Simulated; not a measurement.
# The gap of MoSe2 (P6_3/mmc): a ladder of methods and an error budget, part 2 of 3

Aim: a best estimate of the quasiparticle gap of MoSe2 (P6_3/mmc), with each correction and its cost laid out.

Density functionals, hybrids, G0W0, plane waves, PAW. Known limits of the many-body steps: not at the basis limit; no spin-orbit coupling; coarse k mesh.

So far. Step 4 (HSE06): The gap stands +0.55 eV against LDA. Step 5 (PBE0): The gap stands +1.20 eV against LDA.

The database entry behind the starting cell has ideal inner coordinates that were not refined, so it need not match the best structure at ambient conditions.

In doubt: masses and optical values from hybrid runs of this build are listed as unsure (step 10), which bears on the screening that GW takes from such a start.

**6. Dielectric tensor**

The response to a uniform field gives ε∞, a yardstick for the screening that GW builds on its mesh.

This step: dielectric response by perturbation theory, LDA, plane waves, PAW.

File input.yaml:

```yaml
crystal:
  lattice:
    - [3.288, 0.0, 0.0]
    - [-1.644, 2.8474915276, 0.0]
    - [0.0, 0.0, 12.9]
  atoms:
    - { symbol: Mo, position: [0.3333333333, 0.6666666667, 0.25] }
    - { symbol: Mo, position: [0.6666666667, 0.3333333333, 0.75] }
    - { symbol: Se, position: [0.3333333333, 0.6666666667, 0.6224950393] }
    - { symbol: Se, position: [0.6666666667, 0.3333333333, 0.1224950393] }
    - { symbol: Se, position: [0.3333333333, 0.6666666667, 0.8775049607] }
    - { symbol: Se, position: [0.6666666667, 0.3333333333, 0.3775049607] }
kpoints:
  mp_grid: { grid: [9, 9, 2] }
hamiltonian:
  xc: lda
scf:
  occupations: { method: fixed }
dielectric: {}
```

The run is started by

```bash
$ dft run input.yaml --threads 3 --pin off --max-ram 92160MiB --backend cuda --events-out ev --progress --plain --runs-dir out --devices 1 --max-vram 13GiB  # rebuilt from the run's record
```

Numbers of over 12 decimals in the logs are rounded to 6 here.

The log of the run:

```text
GPUs: using 1 of 1 available (devices: 1).
[...]
GPU FFT provider: cuFFT
GPU libraries: cuBLAS 13.8.2, cuFFT 12.4.0, cuSOLVER 12.3.4
Crystal: 6 atoms, lattice volume = 120.777 Å³
Basis set: ecut = 420 eV, 2395 PW (Γ), exchange–correlation on 48×48×180 points (8 copies of the dense FFT grid, shifted against one another)
Bands: 56, of which v1, the nominal top of the filled ones, is band 46 counted from 1 (45 counted from 0)
Symmetry: 24 space group operations
k-points: 50 of 162 (irreducible under 2 space group operations, time reversal used)
[...]
GPU buffer pool allocated for 51840 grid points (all kernels)
[...]
SCF iter   1: F=—  HF=-31223.094402 eV  |F-HF|=—  |Δ(HF+E_count)|=         —  Δρ=7.40e-3  dr2=3.99e-2  ethr=1.77e-3  ⟨swp⟩=4.9  Hψ=8519  notcnv=0  defer=314
[...]
SCF iter   9: F=-31223.094194 eV  HF=-31223.094194 eV  |F-HF|=7.28e-12  |Δ(HF+E_count)|=  2.80e-10  Δρ=2.31e-7  dr2=8.03e-11  ethr=1.00e-12  ⟨swp⟩=8.8  Hψ=10527  notcnv=0
SCF 1 converged in 9 iterations: F = -31223.094194 eV  dr2 = 8.03e-11
[...]
the response reads at least the filled bands of the reference SCF and the lowest empty band at each k-point, and that SCF's band table does not vouch for those bands. The notice of the band table in this run's record says why
[...]
SCF converged after 9 iterations
Free energy (F): -31223.094194 eV
[...]
Internal energy: -31223.094194 eV  (E = F + TS)
E sigma→0 (E₀):  -31223.094194 eV
Fermi energy:    12.217388 eV
[...]
--- Band table (eV; the first three rows and the last of 50) ---
  k-point 0: bands = [... 42 lower, 10.5826, 11.0945, 11.4137, 12.2174, 14.6550, 14.6550, 14.7170, 14.7170, ... 6 higher]
  k-point 1: bands = [... 42 lower, 10.5601, 10.5601, 12.0341, 12.0341, 14.6732, 14.6732, 14.6732, 14.6732, ... 6 higher]
  k-point 2: bands = [... 42 lower, 10.5955, 11.1228, 11.5887, 11.9155, 14.2739, 14.2786, 14.3860, 14.5472, ... 6 higher]
  k-point 49: bands = [... 42 lower, 10.3598, 10.3598, 11.1679, 11.1679, 13.4865, 13.4865, 14.0459, 14.0459, ... 6 higher]
--- Dielectric response (ions clamped): 3 representative field directions + reference, inside a basis on a mesh of 576 k-points (Σ response iterations 15) ---
  ε∞ (high-frequency dielectric tensor):
       16.688432     0.000000    -0.000000
        0.000000    16.688432     0.000000
       -0.000000     0.000000     7.972899
  Born effective charges Z* (e; rows j = field, columns β = displacement):
    site 0:
        -1.82631    0.00000    0.00000
        -0.00000   -1.82631    0.00000
         0.00000    0.00000   -1.09711
    site 1:
        -1.82631    0.00000    0.00000
        -0.00000   -1.82631    0.00000
[...]
site 2:
[...]
site 3:
[...]
site 4:
[...]
-0.00000   -0.00000    0.54856
    site 5:
         0.91316    0.00000   -0.00000
         0.00000    0.91316    0.00000
         0.00000    0.00000    0.54856
  Z* charge neutrality: 3.382e-2 e pre-enforcement
  solved inside a basis spanned on kpoints, on 12×12×4 k-points, its susceptibility summed on 14×14×4: ε∞ is read to err by 9.1e-2, Z* by 2.7e-2 e (field_mesh: kpoints solves on kpoints); Z* is corrected for what the basis lacks
```

Elapsed: 67 s, on 1 × NVIDIA H100 80GB HBM3 (shared by 6 runs) with 3 threads of AMD EPYC 7R13 (Zen 3), shared host; peak memory 3.3 GiB.

This step gave:

```yaml
stated_error_of_eps_infinity: 0.091
```

One over ε∞ averages 0.08, well under the quarter of exact exchange in PBE0, which by this rule of thumb may open the gap too far.

High-frequency dielectric tensor:

```
16.69  0.00  0.00
 0.00 16.69  0.00
 0.00  0.00  7.97
```

**7. G0W0, 6×6×2 mesh, 157 empty bands, screening to 69 eV**

Now the one-shot GW correction: screening in the RPA, then the self-energy of the levels asked for.

This step: G0W0 on LDA, plane waves, PAW.

Edit input.yaml of step 6 so:

```diff
@@ -13,3 +13,3 @@
 kpoints:
-  mp_grid: { grid: [9, 9, 2] }
+  mp_grid: { grid: [6, 6, 2] }
 hamiltonian:
@@ -18,2 +18,7 @@
   occupations: { method: fixed }
-dielectric: {}
+gw:
+  n_empty_bands: 157
+  ecut_chi: 69
+  qp_bands: [v2, c2]
+  qp_kpoints: band_edges
+  screening: { model: contour_deformation }
```

The log of the run:

```text
GPUs: using 1 of 1 available (devices: 1).
[...]
GPU FFT provider: cuFFT
GPU libraries: cuBLAS 13.8.2, cuFFT 12.4.0, cuSOLVER 12.3.4
Crystal: 6 atoms, lattice volume = 120.777 Å³
Basis set: ecut = 420 eV, 2395 PW (Γ)
Bands: 56, of which v1, the nominal top of the filled ones, is band 46 counted from 1 (45 counted from 0)
Symmetry: 24 space group operations
[...]
k-points: 14 of 72
[...]
1    48     14.6731   -13.8062    -3.8912   -18.5033  0.7437    15.4978    15.4790  root
[...]
13    45     11.7220   -18.8991     0.6374   -18.7859  0.7378    12.2432    12.2461  root
    13    46     11.7220   -18.8991     0.6374   -18.7859  0.7378    12.2432    12.2461  root
    13    47     13.2483   -15.9087    -3.7310   -20.5397  0.7320    14.1661    14.1483  root
    13    48     13.2483   -15.9087    -3.7310   -20.5397  0.7320    14.1661    14.1483  root
[key lines of the parts left out:]
SCF converged after 7 iterations
Free energy (F): -31223.094368 eV
Fermi energy:    12.216541 eV
```

It took 14 s on 1 × NVIDIA H100 80GB HBM3 (shared by 6 runs) with 3 threads; peak memory 1.3 GiB.

Numbers from this step:

```
bands summed                                 : 203
RPA ε∞ on this mesh (eigenvalues)            : 7.881, 17.11, 17.11
plane waves in the screening matrix          : 149
G0W0 gap on the mesh                         : 1.044 eV
k of the valence top                         : 0, 0, 0
k of the conduction bottom                   : 0.1667, 0.1667, 0
starting gap on the mesh                     : 0.8105 eV
least direct G0W0 gap on the computed points : 1.761 eV
```

The gap on the mesh goes from 0.81 eV to 1.04 eV, a correction of +0.23 eV. Between the two edge states, bare exchange in place of the xc potential would open the gap by 4.47 eV, and correlation takes back 4.24 eV.

**8. G0W0, 6×6×2 mesh, 444 empty bands, screening to 138 eV**

Another rung: the empty bands reach about as high as the screening cutoff, so the two stay in balance.

Edit input.yaml of step 7 so:

```diff
@@ -19,4 +19,4 @@
 gw:
-  n_empty_bands: 157
-  ecut_chi: 69
+  n_empty_bands: 444
+  ecut_chi: 138
   qp_bands: [v2, c2]
```

The log of the run:

```text
GPUs: using 1 of 1 available (devices: 1).
[...]
GPU FFT provider: cuFFT
GPU libraries: cuBLAS 13.8.2, cuFFT 12.4.0, cuSOLVER 12.3.4
Crystal: 6 atoms, lattice volume = 120.777 Å³
Basis set: ecut = 420 eV, 2395 PW (Γ)
Bands: 56, of which v1, the nominal top of the filled ones, is band 46 counted from 1 (45 counted from 0)
Symmetry: 24 space group operations
[...]
k-points: 14 of 72
[...]
1    48     14.6731   -13.8062    -4.2688   -18.5033  0.7398    15.1060    15.1013  root
[...]
13    45     11.7220   -18.8991     0.3039   -18.7859  0.7326    11.9122    11.9126  root
    13    46     11.7220   -18.8991     0.3039   -18.7859  0.7326    11.9122    11.9126  root
    13    47     13.2483   -15.9087    -4.0671   -20.5397  0.7246    13.8184    13.8122  root
    13    48     13.2483   -15.9087    -4.0671   -20.5397  0.7246    13.8184    13.8122  root
[key lines of the parts left out:]
SCF converged after 7 iterations
Free energy (F): -31223.094368 eV
Fermi energy:    12.216541 eV
```

The job ended after 35 s (1 × NVIDIA H100 80GB HBM3 (shared by 6 runs) with 3 threads; peak memory 1.8 GiB; 61 s of CPU time).

Numbers from this step:

```yaml
bands_summed: 490
rpa_eps_infinity_on_this_mesh_eigenvalues: 7.834, 16.54, 16.54
plane_waves_in_the_screening_matrix: 463
g0w0_gap_on_the_mesh: 1.118 eV
k_of_the_valence_top: 0, 0, 0
k_of_the_conduction_bottom: 0.1667, 0.1667, 0
starting_gap_on_the_mesh: 0.8105 eV
least_direct_g0w0_gap_on_the_computed_points: 1.773 eV
```

Against the run with 6×6×2 mesh, 157 empty bands, screening to 69 eV, the gap moves by +0.07 eV.

**9. G0W0, 6×6×2 mesh, 956 empty bands, screening to 230 eV**

Edit input.yaml of step 8 so:

```diff
@@ -19,4 +19,4 @@
 gw:
-  n_empty_bands: 444
-  ecut_chi: 138
+  n_empty_bands: 956
+  ecut_chi: 230.0
   qp_bands: [v2, c2]
```

The log of the run:

```text
GPUs: using 1 of 1 available (devices: 1).
[...]
GPU FFT provider: cuFFT
GPU libraries: cuBLAS 13.8.2, cuFFT 12.4.0, cuSOLVER 12.3.4
Crystal: 6 atoms, lattice volume = 120.777 Å³
Basis set: ecut = 420 eV, 2395 PW (Γ)
Bands: 56, of which v1, the nominal top of the filled ones, is band 46 counted from 1 (45 counted from 0)
Symmetry: 24 space group operations
[...]
k-points: 14 of 72
[...]
GPU buffer pool allocated for 51840 grid points (all kernels)
[...]
SCF iter   1: F=—  HF=-31223.094747 eV  |F-HF|=—  |Δ(HF+E_count)|=         —  Δρ=7.39e-3  dr2=3.96e-2  ethr=1.77e-3  ⟨swp⟩=4.9  Hψ=2388  notcnv=0  defer=89
[...]
SCF iter   7: F=-31223.094368 eV  HF=-31223.094368 eV  |F-HF|=1.56e-8  |Δ(HF+E_count)|=   1.89e-7  Δρ=5.82e-6  dr2=9.91e-8  ethr=1.09e-10  ⟨swp⟩=8.6  Hψ=2947  notcnv=0
SCF 1 converged in 7 iterations: F = -31223.094368 eV  dr2 = 9.91e-8
[...]
G₀W₀ screening: q 1/14
[... further progress lines ...]
SCF converged after 7 iterations
Free energy (F): -31223.094368 eV
[...]
Internal energy: -31223.094368 eV  (E = F + TS)
E sigma→0 (E₀):  -31223.094368 eV
Fermi energy:    12.216541 eV
[...]
--- Band table (eV; the first three rows and the last of 14) ---
  k-point 0: bands = [... 42 lower, 10.5822, 11.0938, 11.4133, 12.2165, 14.6549, 14.6549, 14.7169, 14.7169, ... 6 higher]
  k-point 1: bands = [... 42 lower, 10.5597, 10.5597, 12.0334, 12.0334, 14.6731, 14.6731, 14.6731, 14.6731, ... 6 higher]
  k-point 2: bands = [... 42 lower, 10.4941, 11.1060, 11.4184, 11.5540, 13.7573, 14.0685, 14.3340, 14.3579, ... 6 higher]
  k-point 13: bands = [... 42 lower, 9.6373, 9.6373, 11.7220, 11.7220, 13.2483, 13.2483, 14.3289, 14.3289, ... 6 higher]
[...]
0    45     11.4133   -17.9718     1.3145   -16.2056  0.7610    10.9580    10.9617  root
     0    46     12.2165   -19.6068     0.1717   -19.4047  0.7335    12.1861    12.1861  root
     0    47     14.6549   -13.8511    -4.4256   -18.5507  0.7401    14.9307    14.9290  root
     0    48     14.6549   -13.8511    -4.4256   -18.5507  0.7401    14.9307    14.9290  root
     1    45     12.0334   -19.2449     0.4182   -18.7280  0.7380    11.9345    11.9347  root
     1    46     12.0334   -19.2449     0.4182   -18.7280  0.7380    11.9345    11.9347  root
     1    47     14.6731   -13.8062    -4.4304   -18.5033  0.7394    14.9414    14.9398  root
     1    48     14.6731   -13.8062    -4.4304   -18.5033  0.7394    14.9414    14.9398  root
     2    45     11.4184   -18.0299     1.2763   -16.3194  0.7606    10.9810    10.9843  root
     2    46     11.5540   -19.3259     0.5511   -18.7383  0.7315    11.5175    11.5175  root
     2    47     13.7573   -13.5783    -4.2777   -18.1316  0.7400    14.0344    14.0329  root
     2    48     14.0685   -14.1462    -4.5131   -19.0522  0.7472    14.4645    14.4614  root
     3    45     11.5357   -19.1517     0.6821   -18.3712  0.7358    11.4372    11.4374  root
     3    46     11.5357   -19.1517     0.6821   -18.3712  0.7358    11.4372    11.4374  root
     3    47     13.9494   -13.9472    -4.3845   -18.6479  0.7403    14.2678    14.2656  root
     3    48     13.9494   -13.9472    -4.3845   -18.6479  0.7403    14.2678    14.2656  root
     4    45     10.7648   -19.2839     1.2996   -17.7604  0.7376    10.5398    10.5409  root
     4    46     10.8501   -18.7488     0.9489   -17.7631  0.7231    10.8134    10.8134  root
     4    47     13.4594   -14.1932    -4.4191   -18.9791  0.7298    13.8289    13.8261  root
     4    48     13.7312   -15.1987    -4.4300   -19.9918  0.7242    14.0972    14.0942  root
     6    45     11.0772   -18.0480     0.8875   -17.0389  0.7360    10.9553    10.9556  root
     6    46     11.2015   -18.5226     1.2263   -16.9435  0.7539    10.8465    10.8487  root
     6    47     13.6793   -16.4734    -4.7678   -21.7220  0.7112    14.1657    14.1600  root
     6    48     13.7267   -16.3873    -4.7969   -21.6566  0.7109    14.2046    14.1990  root
[...]
12    45     11.6361   -18.7073     0.2130   -18.5298  0.7302    11.6715    11.6715  root
    12    46     11.8363   -19.2474     0.0994   -19.1921  0.7303    11.8804    11.8804  root
    12    47     13.2451   -15.9120    -4.2255   -20.5432  0.7209    13.6540    13.6509  root
    12    48     13.2451   -15.9120    -4.2255   -20.5432  0.7209    13.6540    13.6509  root
    13    45     11.7220   -18.8991     0.1536   -18.7859  0.7305    11.7623    11.7623  root
    13    46     11.7220   -18.8991     0.1536   -18.7859  0.7305    11.7623    11.7623  root
    13    47     13.2483   -15.9087    -4.2261   -20.5397  0.7210    13.6563    13.6532  root
    13    48     13.2483   -15.9087    -4.2261   -20.5397  0.7210    13.6563    13.6532  root
```

Run time: 97 s. Hardware: 1 × NVIDIA H100 80GB HBM3 (shared by 6 runs) with 3 threads; peak memory 3.9 GiB.

Numbers from this step:

```yaml
bands_summed: 1002
rpa_eps_infinity_on_this_mesh_eigenvalues: 7.822, 16.44, 16.44
plane_waves_in_the_screening_matrix: 925
q_points_in_the_mesh: 72
g0w0_gap_on_the_mesh: 1.149 eV
k_of_the_valence_top: 0, 0, 0
k_of_the_conduction_bottom: 0.1667, 0.1667, 0
starting_gap_on_the_mesh: 0.8105 eV
z_at_the_valence_top: 0.7335
z_at_the_conduction_bottom: 0.7458
least_direct_g0w0_gap_on_the_computed_points: 1.770 eV
```

Against the run with 6×6×2 mesh, 444 empty bands, screening to 138 eV, the gap moves by +0.03 eV.

Limits: finite bands, cutoff and mesh; no spin-orbit coupling; coarse k mesh. v1 is the top filled band, c1 the lowest empty one. The levels before and after the correction (eV, zero at the valence-band top of each column):

|  | conduction bottom | valence top |
| --- | --- | --- |
| Kohn-Sham | 0.81 | 0.00 |
| G0W0 | 1.15 | 0.00 |

|  | level | occupation | energy (eV) |
| --- | --- | --- | --- |
| Kohn-Sham | Γ v2 | 2 | -0.803 |
| Kohn-Sham | Γ v1 | 2 | 0.000 |
| Kohn-Sham | Γ c1-c2 | 0 | 2.438 |
| Kohn-Sham | (0.167 0.167 0) v2 | 2 | -1.223 |
| Kohn-Sham | (0.167 0.167 0) v1 | 2 | -1.189 |
| Kohn-Sham | (0.167 0.167 0) c1 | 0 | 0.811 |
| Kohn-Sham | (0.167 0.167 0) c2 | 0 | 1.623 |
| G0W0 | Γ v2 | 2 | -1.224 |
| G0W0 | Γ v1 | 2 | 0.000 |
| G0W0 | Γ c1-c2 | 0 | 2.743 |
| G0W0 | (0.167 0.167 0) v2 | 2 | -1.186 |
| G0W0 | (0.167 0.167 0) v1 | 2 | -1.181 |
| G0W0 | (0.167 0.167 0) c1 | 0 | 1.149 |
| G0W0 | (0.167 0.167 0) c2 | 0 | 2.116 |

The parts of the quasiparticle energy at the two band edges (eV; QP = start + Σx + Σc − Vxc):

| run | edge | start | Σx | Σc | Vxc | Z | QP |
| --- | --- | --- | --- | --- | --- | --- | --- |
| 203 bands | valence top | 12.22 | -19.61 | 0.72 | -19.40 | 0.74 | 12.73 |
| 203 bands | conduction bottom | 13.03 | -13.35 | -3.52 | -17.62 | 0.75 | 13.78 |
| 490 bands | valence top | 12.22 | -19.61 | 0.34 | -19.40 | 0.74 | 12.36 |
| 490 bands | conduction bottom | 13.03 | -13.35 | -3.82 | -17.62 | 0.75 | 13.47 |
| 1002 bands | valence top | 12.22 | -19.61 | 0.17 | -19.40 | 0.73 | 12.19 |
| 1002 bands | conduction bottom | 13.03 | -13.35 | -3.96 | -17.62 | 0.75 | 13.33 |

**10. G0W0@HSE06, 6×6×2 mesh, 956 empty bands, screening to 230 eV**

One-shot GW remembers its start. Another functional's orbitals and levels show by how much.

This step: G0W0 on HSE06, plane waves, PAW.

Edit input.yaml of step 9 so:

```diff
@@ -15,3 +15,3 @@
 hamiltonian:
-  xc: lda
+  xc: hse06
 scf:
```

The log of the run:

```text
GPUs: using 1 of 1 available (devices: 1).
[...]
GPU FFT provider: cuFFT
GPU libraries: cuBLAS 13.8.2, cuFFT 12.4.0, cuSOLVER 12.3.4
Crystal: 6 atoms, lattice volume = 120.777 Å³
Basis set: ecut = 420 eV, 2395 PW (Γ)
Bands: 56, of which v1, the nominal top of the filled ones, is band 46 counted from 1 (45 counted from 0)
Symmetry: 24 space group operations
[...]
k-points: 14 of 72
[...]
1    47     15.2903   -13.5612    -4.2851   -17.7053  0.7665    15.1497    15.1494  root
     1    48     15.2903   -13.5612    -4.2851   -17.7053  0.7665    15.1497    15.1494  root
[...]
13    45     11.6843   -18.7833     0.1700   -18.5785  0.7586    11.6495    11.6495  root
    13    46     11.6843   -18.7833     0.1700   -18.5785  0.7586    11.6495    11.6495  root
    13    47     13.6554   -15.7929    -3.9854   -19.8181  0.7502    13.6952    13.6951  root
    13    48     13.6554   -15.7929    -3.9854   -19.8181  0.7502    13.6952    13.6951  root
[key lines of the parts left out:]
Free energy (F): -31802.283851 eV
Fermi energy:    12.153985 eV
```

The job ended after 5.6 min (1 × NVIDIA H100 80GB HBM3 (shared by 6 runs) with 3 threads; peak memory 4.1 GiB; 7.9 min of CPU time).

This step gave:

```yaml
bands_summed: 1002
rpa_eps_infinity_on_this_mesh_eigenvalues: 6.022, 12.74, 12.74
plane_waves_in_the_screening_matrix: 925
g0w0_gap_on_the_mesh: 1.366 eV
k_of_the_valence_top: 0, 0, 0
k_of_the_conduction_bottom: 0.1667, 0.1667, 0
starting_gap_on_the_mesh: 1.369 eV
least_direct_g0w0_gap_on_the_computed_points: 1.927 eV
```

Against the run with 6×6×2 mesh, 956 empty bands, screening to 230 eV on LDA, the gap moves by +0.22 eV, while the start moved by +0.56 eV.

**11. G0W0@LDA, 6×6×2 mesh, 956 empty bands, screening to 230 eV, plasmon pole**

A plasmon pole stands in for the full frequency dependence of the screening; this run shows what that costs in accuracy.

This step: G0W0 on LDA, plane waves, PAW.

Edit input.yaml of step 10 so:

```diff
@@ -15,3 +15,3 @@
 hamiltonian:
-  xc: hse06
+  xc: lda
 scf:
@@ -23,2 +23,2 @@
   qp_kpoints: band_edges
-  screening: { model: contour_deformation }
+  screening: { model: godby_needs }
```

The log of the run:

```text
GPUs: using 1 of 1 available (devices: 1).
[...]
GPU FFT provider: cuFFT
GPU libraries: cuBLAS 13.8.2, cuFFT 12.4.0, cuSOLVER 12.3.4
Crystal: 6 atoms, lattice volume = 120.777 Å³
Basis set: ecut = 420 eV, 2395 PW (Γ)
Bands: 56, of which v1, the nominal top of the filled ones, is band 46 counted from 1 (45 counted from 0)
Symmetry: 24 space group operations
[...]
k-points: 14 of 72
[...]
1    48     14.6731   -13.8062    -4.3241   -18.5033  0.7905    15.0469    15.0461  root
[...]
13    45     11.7220   -18.8991     0.1541   -18.7859  0.7808    11.7628    11.7628  root
    13    46     11.7220   -18.8991     0.1541   -18.7859  0.7808    11.7628    11.7628  root
    13    47     13.2483   -15.9087    -4.1223   -20.5397  0.7775    13.7580    13.7570  root
    13    48     13.2483   -15.9087    -4.1223   -20.5397  0.7775    13.7580    13.7570  root
[key lines of the parts left out:]
SCF converged after 7 iterations
Free energy (F): -31223.094368 eV
Fermi energy:    12.216541 eV
```

The job ended after 2.2 min (1 × NVIDIA H100 80GB HBM3 (shared by 6 runs) with 3 threads; peak memory 8 GiB; 4.1 min of CPU time).

This step gave:

| Quantity | Value |
| --- | --- |
| bands summed | 1002 |
| plasmon-pole fit frequency | 32.41 eV |
| RPA ε∞ on this mesh (eigenvalues) | 7.822, 16.44, 16.44 |
| plane waves in the screening matrix | 925 |
| G0W0 gap on the mesh | 1.164 eV |
| k of the valence top | 0, 0, 0 |
| k of the conduction bottom | 0.1667, 0.1667, 0 |
| starting gap on the mesh | 0.8105 eV |
| least direct G0W0 gap on the computed points | 1.863 eV |

Against the run with 6×6×2 mesh, 956 empty bands, screening to 230 eV, the gap moves by +0.016 eV.

[end of part 2 of 3]

[Paths, hosts, dates, memory and timing lines, banners, echoed tables and standing remarks are left out of the program output.]

[Logs are printed without paths, hosts, clocks, repeated set-up lines and the standing remarks that a program may print on its own settings, such as how far it seeks lower states.]

[Runs of the session that timed out or met a known fault of the program may be left out.]

[Cells called generated may have been cut or substituted from an entry of the Crystallography Open Database or the Materials Project.]

[Hosts, paths, dates, database ids (printed as entryN), source tags and the programs' standing remarks are cut or masked in the printed files.]
